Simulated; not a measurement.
RbScS2 (R-3m): least direct gap against volume

The cell of RbScS2 (R-3m) is scaled evenly and the response computed anew at each volume, on one mesh. The atoms keep their fractional positions.

Cell: a, b, c = 7.869, 7.869, 7.869 Å (primitive vectors), 4 atoms.

Method: PBE, independent particles, k-mesh 8×8×8 with interpolation inside its cells, Gaussian parameter 0.1 eV.

Launch of the response step: `dft run input.yaml --threads 4 --pin off --max-ram 8192MiB --backend cpu --events-out ev --progress --plain --runs-dir out`. The series took 8.5 min in all, on 4 threads of Intel(R) Xeon(R) Processor @ 2.50GHz (Skylake/Cascade Lake), with other jobs on the host.

| V/V₀ | V (Å³, primitive cell) | least direct gap (eV) |
| --- | --- | --- |
| 0.94 | 90.18 | 2.5240 |
| 0.96 | 92.10 | 2.5124 |
| 0.98 | 94.01 | 2.4985 |
| 1.00 | 95.93 | 2.4826 |
| 1.02 | 97.85 | 2.4649 |
| 1.04 | 99.77 | 2.4456 |
| 1.06 | 101.69 | ? |

For small changes the quantity should be close to linear in ln V.

Working, on the rows shown:

| x = ln(V/V₀) | y = least direct gap |
| --- | --- |
| -0.0618754 | 2.524 |
| -0.040822 | 2.5124 |
| -0.0202027 | 2.4985 |
| 0 | 2.4826 |
| 0.0198026 | 2.4649 |
| 0.0392207 | 2.4456 |

Means: x̄ = -0.010646, ȳ = 2.488. Σ(x − x̄)(y − ȳ) = -0.005556, Σ(x − x̄)² = 0.007154. Slope = -0.005556 / 0.007154 = -0.7767; intercept = ȳ − slope · x̄ = 2.4797. The line misses the rows shown by up to 0.0038 eV, in a bent pattern, so a parabola y = c₀ + c₁x + c₂x² is fitted. The sums Σx = -0.063876765, Σx² = 0.0078335586, Σx³ = -0.00024506967, Σx⁴ = 2.0121541e-05, Σy = 14.928, Σxy = -0.16448149 and Σx²y = 0.019598388 in the three normal equations give c₀ = 2.4826, c₁ = -0.8385, c₂ = -2.736; the parabola misses the rows by at most 8.4e-05 eV.

Problem. What does the fit predict for the withheld row, and how well does it do?

Solution. At x = 0.058269 the parabola gives y = 2.4245 eV. The run gave 2.4249 eV, so the extrapolation is off by 0.00041 eV, 0.4 % of the range in the table.

Between the rows on either side of x = 0 the slope is (2.4649 − 2.4985) / (0.019803 − (-0.020203)) = -0.8399. That is a volume deformation potential of -0.8 eV: the least direct gap on this mesh widens by 8 meV for each per cent of compression. PBE gaps are as a rule too small. Spin-orbit coupling is left out.
